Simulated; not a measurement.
# Angle-resolved view of the (111) face of CsCl-type YCu (slab Y6Cu5), part 3 of 3

Aim: the bands that angle-resolved photoemission would see on the (111) face of CsCl-type YCu (slab Y6Cu5), and the vacuum level.

DFT, LDA, plane-wave PAW, default files, scalar-relativistic.

So far. Step 2 (Layer-resolved bands, DOS and potential): The largest force component on a free atom is 0.052 eV/Å, a little over the usual target of 0.03 eV/Å. At the Fermi level the DOS is 8.25 states/eV a cell, and on the broadened curves Y 4d holds 70 % of the total there. Step 3 (A slab without images along the normal): The work function move by 0.00 eV at most against the base run, so this change doesn't matter for them.

## 6. Z+1 stand-in on atom 3

System of this step: Y5ZrCu5. The cell holds 11 atoms: 5 Y, 5 Cu and 1 Zr. Cell: a = 4.891 Å, b = 4.891 Å, c = 25.983 Å, α = 90.0°, β = 90.0°, γ = 60.0°. It derives from YCu. Regions: L1, 1 atom (1 Y); L2, 1 atom (1 Cu); L3, 1 atom (1 Zr); mid, 3 atoms (2 Y and 1 Cu); rest, 5 atoms (3 Cu and 2 Y). Vacuum lies along c.

The same swap on atom 3.

File input.yaml:

```yaml
crystal:
  lattice:
    - [4.8905136848, 0.0, 0.0]
    - [2.4452568424, 4.2353090886, 0.0]
    - [0.0, 0.0, 25.9827192565]
  atoms:
    - { symbol: "Y", position: [1.0, 0.0, 0.6825896944] }
    - { symbol: Cu, position: [0.3333333333, 0.3333333333, 0.6459232454] }
    - { symbol: Zr, position: [0.6666666667, 0.6666666667, 0.609973711] }
    - { symbol: Cu, position: [1.0, 0.0, 0.57684122] }
    - { symbol: "Y", position: [0.3333333333, 0.3333333333, 0.53842061] }
    - { symbol: Cu, position: [0.6666666667, 0.6666666667, 0.5] }
    - { symbol: "Y", position: [1.0, 0.0, 0.46157939] }
    - { symbol: Cu, position: [0.3333333333, 0.3333333333, 0.4228757765] }
    - { symbol: "Y", position: [0.6666666667, 0.6666666667, 0.3899212787] }
    - { symbol: Cu, position: [1.0, 0.0, 0.3540342007] }
    - { symbol: "Y", position: [0.3333333333, 0.3333333333, 0.3171796631] }
kpoints:
  mp_grid: { grid: [12, 12, 1] }
scf:
  occupations: { method: fermi_dirac, width: 0.05 }
  n_extra_bands: 12
hamiltonian:
  xc: lda
  pseudopotentials: { kind: paw }
output:
  forces: true
  write_potential: true
  volumetric_format: []
efield:
  axis: 3
  dipole_correction: true
```

The run is started by

```bash
> dft run input.yaml --threads 8 --pin off --max-ram 20480MiB --backend cpu --events-out ev --progress --plain --runs-dir out
```

Numbers of over 12 decimals in the logs are rounded to 6 here.

What it wrote:

```text
[...]
Crystal: 11 atoms, lattice volume = 538.176 Å³
Basis set: ecut = 420 eV, 10545 PW (Γ)
Bands: 93, of which v1, the nominal top of the filled ones, is band 81 counted from 1 (80 counted from 0)
Symmetry: 6 space group operations
[...]
k-points: 19 of 144 (time reversal used)
[...]
k-point 0: bands = [... 77 lower, 2.7803, 2.7803, 3.7701, 3.7701, 3.9760, 3.9760, 3.9860, 4.0470, ... 8 higher]
  k-point 1: bands = [... 77 lower, 2.7187, 2.8372, 3.6168, 3.7836, 3.9300, 3.9944, 4.0740, 4.0862, ... 8 higher]
  k-point 2: bands = [... 77 lower, 2.6580, 3.0028, 3.3119, 3.8052, 3.8170, 3.9089, 4.0610, 4.1380, ... 8 higher]
  k-point 18: bands = [... 77 lower, 2.7124, 3.2391, 3.2996, 3.9222, 4.1023, 4.1672, 4.2225, 4.5007, ... 8 higher]
[key lines of the parts left out:]
SCF converged after 15 iterations
Free energy (F): -55582.127661 eV
Fermi energy:    3.792964 eV
Dipole field:    D = 0.004933 V/Å  (p = 0.014670 e·Å, saw-weighted, corrected)
Work function:   Φ+ = 2.6295 eV   Φ− = 2.7577 eV
```

The job ended after 22 s (8 threads of AMD EPYC 7B13 (Zen 3), shared host; peak memory 2.5 GiB; 2.8 min of CPU time).

This step gave:

```yaml
free_energy: -55582.1277 eV
energy_at_zero_smearing: -55582.0670 eV
smearing_term_ts: 0.1214 eV
fermi_energy: 3.793 eV
```

## 7. Z+1 stand-in on atom 6

System of this step: Y6ZnCu4. The cell holds 11 atoms: 6 Y, 4 Cu and 1 Zn. Cell: a = 4.891 Å, b = 4.891 Å, c = 25.983 Å, α = 90.0°, β = 90.0°, γ = 60.0°. It derives from YCu. Regions: L1, 1 atom (1 Y); L2, 1 atom (1 Cu); L3, 1 atom (1 Y); mid, 3 atoms (2 Y and 1 Zn); rest, 5 atoms (3 Cu and 2 Y). Vacuum lies along c.

The same swap on atom 6.

input.yaml, as its differences from that of step 6:

```diff
@@ -8,6 +8,6 @@
     - { symbol: Cu, position: [0.3333333333, 0.3333333333, 0.6459232454] }
-    - { symbol: Zr, position: [0.6666666667, 0.6666666667, 0.609973711] }
+    - { symbol: "Y", position: [0.6666666667, 0.6666666667, 0.609973711] }
     - { symbol: Cu, position: [1.0, 0.0, 0.57684122] }
     - { symbol: "Y", position: [0.3333333333, 0.3333333333, 0.53842061] }
-    - { symbol: Cu, position: [0.6666666667, 0.6666666667, 0.5] }
+    - { symbol: Zn, position: [0.6666666667, 0.6666666667, 0.5] }
     - { symbol: "Y", position: [1.0, 0.0, 0.46157939] }
```

What it wrote:

```text
[...]
Crystal: 11 atoms, lattice volume = 538.176 Å³
Basis set: ecut = 420 eV, 10545 PW (Γ)
Bands: 89, of which v1, the nominal top of the filled ones, is band 77 counted from 1 (76 counted from 0)
Symmetry: 6 space group operations
[...]
k-points: 19 of 144 (time reversal used)
[...]
k-point 0: bands = [... 73 lower, 2.7124, 2.7124, 3.6484, 3.6484, 3.9093, 3.9299, 3.9299, 3.9762, ... 8 higher]
  k-point 1: bands = [... 73 lower, 2.6388, 2.7758, 3.4382, 3.6804, 3.8754, 3.9376, 4.0068, 4.0152, ... 8 higher]
  k-point 2: bands = [... 73 lower, 2.5241, 2.9579, 3.0965, 3.6223, 3.7671, 3.9588, 3.9929, 4.0490, ... 8 higher]
  k-point 18: bands = [... 73 lower, 2.5901, 3.1356, 3.1374, 3.9226, 4.0454, 4.1111, 4.1115, 4.3407, ... 8 higher]
[key lines of the parts left out:]
SCF converged after 13 iterations
Free energy (F): -51941.775487 eV
Fermi energy:    3.745945 eV
Dipole field:    D = -0.000065 V/Å  (p = -0.000193 e·Å, saw-weighted, corrected)
Work function:   Φ+ = 2.7240 eV   Φ− = 2.7224 eV
```

Elapsed: 21 s, on 8 threads; peak memory 2.4 GiB.

Numbers from this step:

| Item | Value |
| --- | --- |
| free energy | -51941.7755 eV |
| energy at zero smearing | -51941.7348 eV |
| smearing term TS | 0.08142 eV |
| Fermi energy | 3.746 eV |

## 8. Z+1 stand-in on atom 5

System of this step: Y5ZrCu5. The cell holds 11 atoms: 5 Y, 5 Cu and 1 Zr. Its edges and angles: a = 4.891 Å, b = 4.891 Å, c = 25.983 Å, α = 90.0°, β = 90.0°, γ = 60.0°. It derives from YCu. Regions: L1, 1 atom (1 Y); L2, 1 atom (1 Cu); L3, 1 atom (1 Y); mid, 3 atoms (1 Zr, 1 Cu and 1 Y); rest, 5 atoms (3 Cu and 2 Y). Vacuum lies along c.

The same swap on atom 5.

input.yaml, as its differences from that of step 7:

```diff
@@ -10,4 +10,4 @@
     - { symbol: Cu, position: [1.0, 0.0, 0.57684122] }
-    - { symbol: "Y", position: [0.3333333333, 0.3333333333, 0.53842061] }
-    - { symbol: Zn, position: [0.6666666667, 0.6666666667, 0.5] }
+    - { symbol: Zr, position: [0.3333333333, 0.3333333333, 0.53842061] }
+    - { symbol: Cu, position: [0.6666666667, 0.6666666667, 0.5] }
     - { symbol: "Y", position: [1.0, 0.0, 0.46157939] }
```

What it wrote:

```text
[...]
Crystal: 11 atoms, lattice volume = 538.176 Å³
Basis set: ecut = 420 eV, 10545 PW (Γ)
Bands: 93, of which v1, the nominal top of the filled ones, is band 81 counted from 1 (80 counted from 0)
Symmetry: 6 space group operations
[...]
k-points: 19 of 144 (time reversal used)
[...]
k-point 0: bands = [... 77 lower, 2.8341, 2.8341, 3.6868, 3.6868, 3.9429, 3.9453, 3.9453, 4.0352, ... 8 higher]
  k-point 1: bands = [... 77 lower, 2.7639, 2.8913, 3.5201, 3.7101, 3.8801, 3.9527, 4.0406, 4.0707, ... 8 higher]
  k-point 2: bands = [... 77 lower, 2.6747, 3.0571, 3.2178, 3.6912, 3.7603, 3.9857, 4.0156, 4.0778, ... 8 higher]
  k-point 18: bands = [... 77 lower, 2.7134, 3.2701, 3.3181, 3.9855, 4.0733, 4.0816, 4.1533, 4.3516, ... 8 higher]
[key lines of the parts left out:]
SCF converged after 14 iterations
Free energy (F): -55582.039588 eV
Fermi energy:    3.777731 eV
Dipole field:    D = 0.000585 V/Å  (p = 0.001741 e·Å, saw-weighted, corrected)
Work function:   Φ+ = 2.7290 eV   Φ− = 2.7442 eV
```

Wall time 21 s (8 threads); peak memory 2.5 GiB.

This step gave:

| Quantity | Value |
| --- | --- |
| free energy | -55582.0396 eV |
| energy at zero smearing | -55581.9902 eV |
| smearing term TS | 0.09885 eV |
| Fermi energy | 3.778 eV |

## 9. Shifts from the Z+1 runs

An atom with a screened core hole acts like the next element, so the difference of two such total energies is the shift between the two sites; positive is more bound. Shifts count from the last listed atom of each element.

| atom | region | replaced by | shell meant | free energy (eV) | shift (eV) |
| --- | --- | --- | --- | --- | --- |
| Y1 | layer 1 | Zr | 3d | -55581.183 | +0.86 |
| Y3 | layer 3 | Zr | 3d | -55582.128 | -0.09 |
| Y5 | middle | Zr | 3d | -55582.040 | +0.00 |
| Cu2 | layer 2 | Zn | 2p | -51941.767 | +0.01 |
| Cu6 | middle | Zn | 2p | -51941.775 | +0.00 |

The stand-in's nearest image is 4.9 Å away. The method gives no absolute levels and the same shift for every shell of an atom.

## 10. Constant-energy maps

System of this step: Y6Cu5. The cell holds 11 atoms: 6 Y and 5 Cu. Cell: a = 4.891 Å, b = 4.891 Å, c = 25.983 Å, α = 90.0°, β = 90.0°, γ = 60.0°. It derives from YCu. How the cell was made: not stoichiometric; both faces alike. Regions: L1, 1 atom (1 Y); L2, 1 atom (1 Cu); L3, 1 atom (1 Y); mid, 3 atoms (2 Y and 1 Cu); rest, 5 atoms (3 Cu and 2 Y). Vacuum lies along c.

Analysers record intensity over the zone at fixed energy, so the same weights are taken on a square grid of wave vectors.

input.yaml, as its differences from that of step 8:

```diff
@@ -10,3 +10,3 @@
     - { symbol: Cu, position: [1.0, 0.0, 0.57684122] }
-    - { symbol: Zr, position: [0.3333333333, 0.3333333333, 0.53842061] }
+    - { symbol: "Y", position: [0.3333333333, 0.3333333333, 0.53842061] }
     - { symbol: Cu, position: [0.6666666667, 0.6666666667, 0.5] }
@@ -21,3 +21,3 @@
   occupations: { method: fermi_dirac, width: 0.05 }
-  n_extra_bands: 12
+  n_extra_bands: 15
 hamiltonian:
@@ -29,4 +29,18 @@
   volumetric_format: []
-efield:
-  axis: 3
-  dipole_correction: true
+  eigenstates:
+    kpoints:
+      - [0.2839185, 0.0218145, 0.0]
+      - [0.3555267, 0.0576186, 0.0]
+      - [0.4271348, 0.0934227, 0.0]
+      - [0.498743, 0.1292267, 0.0]
+      - [-0.4296489, 0.1650308, 0.0]
+      - [-0.3580407, 0.2008349, 0.0]
+      # [... 115 more points ...]
+      - [-0.0716081, -0.0358041, 0.0]
+      - [0.0, 0.0, 0.0]
+    e_range: [-3.0, 1.5]
+    unfold:
+      supercell_matrix: [[1, 0, 0], [0, 1, 0], [0, 0, 1]]
+      layers:
+        axis: 3
+        edges: [0.163231, 0.406398, 0.410702, 0.589067, 0.593407, 0.836538]
```

What it wrote:

```text
[...]
Crystal: 11 atoms, lattice volume = 538.176 Å³
Basis set: ecut = 420 eV, 10545 PW (Γ)
Bands: 96, of which v1, the nominal top of the filled ones, is band 81 counted from 1 (80 counted from 0)
Symmetry: 6 space group operations
[...]
k-points: 19 of 144 (time reversal used)
[...]
SCF iter   1: F=—  HF=-55251.049191 eV  |F-HF|=—  |Δ(HF+E_count)|=         —  Δρ=7.45e-3  dr2=5.30e-1  ethr=1.77e-3  ⟨swp⟩=7.5  Hψ=7045  notcnv=0  defer=3
[...]
SCF iter  11: F=-55250.991202 eV  HF=-55250.991202 eV  |F-HF|=6.75e-8  |Δ(HF+E_count)|=   3.08e-8  Δρ=4.31e-6  dr2=6.92e-8  ethr=6.21e-11  ⟨swp⟩=16.8  Hψ=12909  notcnv=0
SCF 1 converged in 11 iterations: F = -55250.991202 eV  dr2 = 6.92e-8
[...]
NSCF: frozen V_eff on 123 k-points
[...]
SCF converged after 11 iterations
Free energy (F): -55250.991202 eV
[...]
Internal energy: -55250.926754 eV  (E = F + TS)
E sigma→0 (E₀):  -55250.958978 eV
Entropy (-TS):   -0.064447 eV (-5.859 meV/atom)
Fermi energy:    3.778750 eV
[...]
--- Forces (eV/Å), atoms counted from 1 ---
  atom   1  Y      0.00000000    -0.00000000    -0.00111956
  atom   2  Cu     0.00000000     0.00000000     0.04875671
  atom   3  Y     -0.00000000    -0.00000000    -0.05006807
  atom   4  Cu    -0.00000000     0.00000000    -0.01779396
  atom   5  Y      0.00000000    -0.00000000    -0.18963697
  atom   6  Cu    -0.00000000     0.00000000    -0.00228326
  atom   7  Y      0.00000000     0.00000000     0.17682805
  atom   8  Cu     0.00000000    -0.00000000     0.02405411
  atom   9  Y      0.00000000     0.00000000     0.05215607
  atom  10  Cu    -0.00000000    -0.00000000    -0.04845288
  atom  11  Y     -0.00000000     0.00000000     0.00748314
  max |Σ_I F_I| component: 7.66e-5 eV/Å
--- Band table (eV; the first three rows and the last of 19) ---
  k-point 0: bands = [... 77 lower, 2.8459, 2.8459, 3.8509, 3.8509, 3.9683, 4.0471, 4.1733, 4.1733, ... 11 higher]
  k-point 1: bands = [... 77 lower, 2.7802, 2.9044, 3.6457, 3.8859, 4.0630, 4.0757, 4.1684, 4.1710, ... 11 higher]
  k-point 2: bands = [... 77 lower, 2.7150, 3.0739, 3.3201, 3.8341, 3.9793, 4.0545, 4.1688, 4.1898, ... 11 higher]
  k-point 18: bands = [... 77 lower, 2.7470, 3.3380, 3.3395, 4.0192, 4.1084, 4.2079, 4.2085, 4.6491, ... 11 higher]
```

Elapsed: 1.7 min, on 8 threads; peak memory 4.7 GiB.

Numbers from this step:

```yaml
free_energy: -55250.9912 eV
energy_at_zero_smearing: -55250.9590 eV
smearing_term_ts: 0.06445 eV
fermi_energy: 3.779 eV
work_function_upper_face: 2.752 eV
work_function_lower_face: 2.752 eV
```

A(k, E = +0.00 eV), top over kx and ky. Zero: Fermi level; centre [0, 0, 0]; axes [1, 0, 0], [0, 1, 0].

Ten even steps from '0' (1.04 eV⁻¹) to '9' (2.38 eV⁻¹):
```
133542211474112245331
010220125999521022010
000110015999510011000
011220124898421022110
134643211474112346431
268994001222100499862
259995210000012599952
048986200121002689840
234533112222211335432
102201012353210102201
001100012565210001100
102201012353210102201
234533112222211335432
048986200121002689840
259995210000012599952
268994001222100499862
134643211474112346431
011220124898421022110
000110015999510011000
010220125999521022010
133542211474112245331
```
Columns: kx (Å⁻¹) from -0.92 to 0.92; rows upwards: ky (Å⁻¹) from -0.92 to 0.92.

A(k, E = -0.50 eV), top over kx and ky. Zero: Fermi level; centre [0, 0, 0]; axes [1, 0, 0], [0, 1, 0].

Ten even steps from '_' (0.55 eV⁻¹) to '@' (1.73 eV⁻¹):
```
##@@##==::==::--**######**--::==::==##@@##
**##**++====::==--++--++--==::====++**##**
++++++::::======--==..==--======::::++++++
**####++====::==--**--**--==::====++####**
%%@@##==::==::--**%%%%%%**--::==::==##@@%%
@@@@++==++==**++**@@%%@@**++**==++==++@@@@
%%##--..--##%%**++**##**++**%%##--..--##%%
**==++==++@@@@**==========**@@@@++==++==**
::==::==##@@%%**--......--**%%@@##==::==::
::====++**##**==::______::==**##**++====::
==++::::++++++==..______..==++++++::::++==
::====++**##**==::______::==**##**++====::
::==::==##@@%%**--......--**%%@@##==::==::
**==++==++@@@@**==========**@@@@++==++==**
%%##--..--##%%**++**##**++**%%##--..--##%%
@@@@++==++==**++**@@%%@@**++**==++==++@@@@
%%@@##==::==::--**%%%%%%**--::==::==##@@%%
**####++====::==--**--**--==::====++####**
++++++::::======--==..==--======::::++++++
**##**++====::==--++--++--==::====++**##**
##@@##==::==::--**######**--::==::==##@@##
```
Columns: kx (Å⁻¹) from -0.92 to 0.92; rows upwards: ky (Å⁻¹) from -0.92 to 0.92.

Levels are drawn here with a half width of 0.2 eV, so heights of A(k,E) don't compare between steps with other widths.

In the map at +0.00 eV the intensity peaks 0.83 Å⁻¹ from the map's centre (the map runs past the first zone), and 100 % of the points pass 30 % of that peak; the grid step of 0.09 Å⁻¹ is coarse against sharp contours.

## 11. Results

```json
{"work function": "2.75 eV", "Cu 3d centre of the filled part above −10 eV, from the plotted curve, middle": "-3.18 eV", "Y 4d centre of the filled part above −10 eV, from the plotted curve, middle": "-2.03 eV", "Y 4d centre of the filled part above −10 eV, from the plotted curve, layer 1": "-1.52 eV", "Y 4d centre of the filled part above −10 eV, from the plotted curve, layer 3": "-1.90 eV", "Y core shifts among the listed atoms, from the last listed one": "-0.09 to +0.86 eV", "Cu core shifts among the listed atoms, from the last listed one": "+0.00 to +0.01 eV"}
```

What this shows: The Fermi level of the (111) face of CsCl-type YCu (slab Y6Cu5) lies 2.75 eV below the vacuum. Only the strongest levels a point were stored, too few to count surface states. Core shifts by the Z+1 route: Y -0.09 to +0.86 eV; Cu +0.00 to +0.01 eV. Among the sites run, the most bound Y 3d level is that of Y1 (layer 1), bonded to 4 Cu and 3 Y; the least bound, 0.95 eV shallower, that of Y3 (layer 3), bonded to 7 Cu and 6 Y. At 21.2 eV the valence spectrum has its highest listed peaks within 10.8 eV at 0.3 eV (Y 4d), 2.5 eV (Y 4d) and 3.2 eV (Cu 3d). At 1486.7 eV the valence spectrum has its highest listed peak within 13 eV at 3.2 eV (Cu 3d), and the deeper Y 4p line at 22.5 eV is higher still (without the spin–orbit splitting that a measurement shows). The shell named is the one with most of the intensity, cross sections included, not always the one with most states there. With Coulomb interaction cut along the normal, the work function stays within 0.02 eV. The structure comes from a computed Materials Project entry, not from a measurement. Small or evenly spaced maxima in the DOS and spectra can be ripples of the k-mesh or the slab's few quantum-well levels. The slab's own atoms span 9.5 Å, so bulk bands appear as a few quantum-well levels, and states of the two faces can mix.

[Logs are printed without paths, hosts, clocks, repeated set-up lines and the standing remarks that a program may print on its own settings, such as how far it seeks lower states.]

[Hosts, paths, dates, database ids (printed as entryN), source tags and the programs' standing remarks are cut or masked in the printed files.]

[Maps of the electrostatic potential energy from the program leave out the sawtooth potential of an applied field or a dipole correction, so their vacuum need not be flat; work functions include it.]
